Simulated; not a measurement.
# Os (P6_3/mmc, 2 atoms in the cell): modes against uniaxial strain along c, part 2 of 2

Wanted: the shifts of the zone-centre modes of Os (P6_3/mmc, 2 atoms in the cell) with strain.

DFT LDA, scalar-relativistic, plane waves, PAW; PAW set soft_1.

So far, highest optical mode at the zone centre (no LO-TO term) (cm⁻¹): step 5 (modes at rest) 229; step 7 (strain 4 %) 176.

## 8. A member of the series: uniaxial strain of -4 % along c

The cell takes a uniaxial strain of -4 % along c. The strained length and the angles are held, while the rest of the cell and the atoms relax.

input.yaml reads:

```yaml
crystal:
  lattice:
    - [2.737439738, 0.0, 0.0]
    - [-1.368719869, 2.3706923545, 0.0]
    - [0.0, 0.0, 4.1192301683]
  atoms:
    - { symbol: Os, position: [0.3333333327, 0.6666666673, 0.25] }
    - { symbol: Os, position: [0.6666666673, 0.3333333327, 0.75] }
kpoints:
  mp_grid: { grid: [18, 18, 12] }
hamiltonian:
  xc: lda
  pseudopotentials: { kind: paw, paw: { folder: soft_1 }, xc_functional: pbe }
scf:
  occupations: { method: methfessel_paxton, width: 0.2 }
output:
  forces: true
  stress: true
  eigenvalues: true
relax:
  adjacent_minimum: "off"
  f_tol: 0.001
  max_steps: 60
  cell: { stress_tol: 0.01, fix: [c, angles] }
```

Run with:

```
dft run input.yaml --threads 4 --pin off --max-ram 10240MiB --backend cpu --events-out ev --progress --plain --runs-dir out
```

Numbers of over 12 decimals in the logs are rounded to 6 here.

The program printed:

```text
[...]
Crystal: 2 atoms, lattice volume = 26.732 Å³
Basis set: ecut = 420 eV, 523 PW (Γ)
Bands: 20, of which v1, the nominal top of the filled ones, is band 16 counted from 1 (15 counted from 0)
Symmetry: 8 space group operations
k-points: 637 of 3888
[...]
k-point 636: bands = [... 12 lower, 25.3492, 25.3492, 26.7347, 26.7347, 29.1150, 29.1150, 30.3242, 30.3242]
--- Relaxed structure (4 steps of the walk, 3 accepted, 1 SCFs on fresh bases) ---
[...]
cell:  # Å, volume = 26.8984 Å³
    - [2.745930, 9.997026011616822e-19, 0]
    - [-1.372965, 2.378045, 0]
    - [0, 0, 4.1192301683]
  atoms:
    - { symbol: Os, position: [0.333333, 0.666667, 0.25] }
    - { symbol: Os, position: [0.666667, 0.333333, 0.75] }
[key lines of the parts left out:]
SCF converged after 5 iterations
Free energy (F): -22238.957604 eV
Fermi energy:    26.908077 eV
P = ⅓ Tr σ = 11.1742 GPa (111.742 kbar)
```

Wall time 20 s (4 threads of Arm Neoverse V1, shared host); peak memory 0.57 GiB.

The steps of the relaxation:

```csv
step,energy less that of the first step (eV),largest force component (eV/Å),pressure (GPa),volume (Å³)
1,0.0000,0.0000,14.06,26.73
2,0.0041,0.0000,6.13,27.20
3,-0.0015,0.0000,11.09,26.90
4,-0.0015,0.0000,11.18,26.90
5*,-0.0017,0.0000,11.17,26.90
```

Relaxation steps marked * repeat the geometry before them on a plane-wave basis chosen anew for their cell, so energy and pressure can jump there. Relaxation step 2 was tried and not accepted.

```
conventional cell, symmetrised  before  after  change
                         a (Å)   2.737  2.746  +0.3 %
                         b (Å)   2.737  2.746  +0.3 %
                         c (Å)   4.119  4.119  -0.0 %
              volume (Å³/atom)   13.37  13.45  +0.6 %
```

Final coordinates:

```xyz
2
Lattice="2.7459 0.0000 0.0000 -1.3730 2.3780 0.0000 0.0000 0.0000 4.1192" Properties=species:S:1:pos:R:3 pbc="T T T"
Os    0.0000    1.5854    1.0298
Os    1.3730    0.7927    3.0894
```

This step gave:

| Item | Value |
| --- | --- |
| pressure | 11.17 GPa |
| volume per atom | 13.45 Å³ |

The forces vanish by symmetry.

The cell grew by 0.6 % in volume.

## 9. Modes of this member: uniaxial strain of -4 % along c

The zone-centre modes follow for uniaxial strain of -4 % along c.

input.yaml, the sections that differ from step 8:

```yaml
crystal:
  lattice:
    - [2.7459302496, 0.0, 0.0]
    - [-1.3729651248, 2.3780453532, 0.0]
    - [0.0, 0.0, 4.1192301683]
  atoms:
    - { symbol: Os, position: [0.333333333, 0.666666667, 0.25] }
    - { symbol: Os, position: [0.666666667, 0.333333333, 0.75] }
output:
  eigenvalues: true
phonons:
  method: dfpt
# kpoints, hamiltonian, scf: as in step 8
# relax: removed
```

The program printed:

```text
[...]
Crystal: 2 atoms, lattice volume = 26.898 Å³
Basis set: ecut = 420 eV, 523 PW (Γ), exchange–correlation on 40×40×60 points (8 copies of the dense FFT grid, shifted against one another)
Bands: 20, of which v1, the nominal top of the filled ones, is band 16 counted from 1 (15 counted from 0)
Symmetry: 24 space group operations
k-points: 637 of 3888 (irreducible under 4 space group operations, time reversal used)
[...]
k-point 2: bands = [... 12 lower, 24.2758, 24.2822, 24.2822, 25.4251, 25.4251, 26.4524, 28.7808, 28.7808, ... 4 higher]
  k-point 636: bands = [... 12 lower, 23.3137, 23.3137, 25.1086, 25.1086, 29.1979, 29.1979, 31.8633, 31.8633, ... 4 higher]
[...]
ASR residual: 1.478e-4 → 0.000e0 eV/Å²; symmetrization residual: 4.956e-13 eV/Å²
  ASR residual per site (eV/Å²): 1.48e-4 1.48e-4
  Γ frequencies (cm⁻¹): 0.00 0.00 0.00 189.63 189.63 273.00
[...]
[key lines of the parts left out:]
SCF converged after 8 iterations
Free energy (F): -22238.957604 eV
Fermi energy:    26.908078 eV
```

Elapsed: 23 s, on 4 threads; peak memory 1.2 GiB.

This step gave:

- sum-rule residual before enforcement: 1.48e-4 eV/Å²
- highest optical mode at the zone centre (no LO-TO term): 273 cm⁻¹
- lowest optical zone-centre mode: 189.6 cm⁻¹

Patterns of degenerate modes are one choice out of their space. Modes at Γ:

```csv
mode,frequency (cm⁻¹),symmetry
1,0.0,acoustic
2,0.0,acoustic
3,0.0,acoustic
4,189.6,E2g
5,189.6,E2g
6,273.0,B1g
```

The lowest optical mode is real, 190 cm⁻¹, and the highest lies at 273.0 cm⁻¹.

For the highest optical mode at the zone centre (no LO-TO term), step 5 gave 229 cm⁻¹; this run, with strain -4 %, gives 273 cm⁻¹ (+19 %).

## 10. The series together

The members are set side by side, also those not shown above.

Stress is positive in compression; energies are extrapolated to zero smearing, and E0 is that at rest; the edges not held and the atoms are relaxed in each cell; all runs use 18×18×12 k points and Methfessel-Paxton smearing of 0.2 eV. State of the crystal along the series:

```
strain (%)  stress along the axis (GPa)  free strain along a (%)  free strain along b (%)  E - E0 (meV/atom)
        -4                        33.53                     1.13                     1.13              56.53
        -3                         24.6                    0.817                    0.817              31.18
        -2                        16.02                   0.5258                   0.5258              13.68
        -1                          7.9                   0.2512                   0.2512              3.418
         0                     -2.35e-4                        0                        0                  0
         1                       -7.741                  -0.2254                  -0.2254              3.272
         2                       -15.26                   -0.427                   -0.427              13.06
         3                        -22.4                  -0.6112                  -0.6112              29.11
         4                       -29.02                  -0.7854                  -0.7854              50.95
```

Optical modes are counted from below at rest and tracked from member to member by their patterns, and modes that stay within 0.3 cm⁻¹ of each other stand once; labels, where given, are those at rest; the edges not held and the atoms are relaxed in each cell; all runs use 18×18×12 k points and Methfessel-Paxton smearing of 0.2 eV. Optical modes along the series:

```
strain (%)  optical mode 1 E2g (cm⁻¹)  optical mode 2 B1g (cm⁻¹)
        -4                      189.6                        273
        -3                      184.7                      262.6
        -2                      179.1                      251.8
        -1                      173.6                      240.6
         0                      168.5                      228.8
         1                      163.7                      216.3
         2                        159                      203.2
         3                      154.4                      189.8
         4                      149.8                      176.1
```

Value and slope at zero strain of a cubic (a lower polynomial where under five rows exist) through the rows within 2 % of rest. Slopes at rest:

| mode | frequency (cm⁻¹) | shift per percent of strain (cm⁻¹) | shift per GPa of compressive stress (cm⁻¹) |
| --- | --- | --- | --- |
| optical mode 1 E2g | 168.5 | -4.97 | 0.64 |
| optical mode 2 B1g | 228.8 | -12.16 | 1.56 |

## 11. Results

- members: 9
- highest optical mode at the zone centre (no LO-TO term), at rest: 228.8 cm⁻¹
- Young’s modulus along c: 782 GPa
- optical mode 1 E2g, shift per percent: -4.97 cm⁻¹
- optical mode 2 B1g, shift per percent: -12.16 cm⁻¹

What this shows: The stress changes by 7.82 GPa for each percent, a Young’s modulus of 782 GPa along c. For each percent the free edge responds with -0.24 %. The fastest shift in the table of slopes is -12.2 cm⁻¹ for each percent (optical mode 2 B1g), or 1.6 cm⁻¹ for each GPa of compressive stress. For small strain, the measured shift of a line that Raman or infrared light can see, divided by its slope, estimates the stress, if the state of stress is of this kind. These are harmonic frequencies at zero temperature: anharmonic shifts, linewidths and thermal expansion are left out. Spin-orbit coupling is left out, which can matter for the heavy elements here. With no gap, or one that is small against the smearing, the frequencies hang on the k mesh and the smearing, most of all near Kohn anomalies. The PAW files were made for PBE; the program adapts parts of them to the functional of the run, but their partial waves stay those of PBE, an approximation that was not tested in this session. Only the zone centre was solved, so an instability at another wavevector cannot show here.

[Logs are printed without paths, hosts, clocks, repeated set-up lines and the standing remarks that a program may print on its own settings, such as how far it seeks lower states.]

[Hosts, paths, dates, database ids (printed as entryN), source tags and the programs' standing remarks are cut or masked in the printed files.]
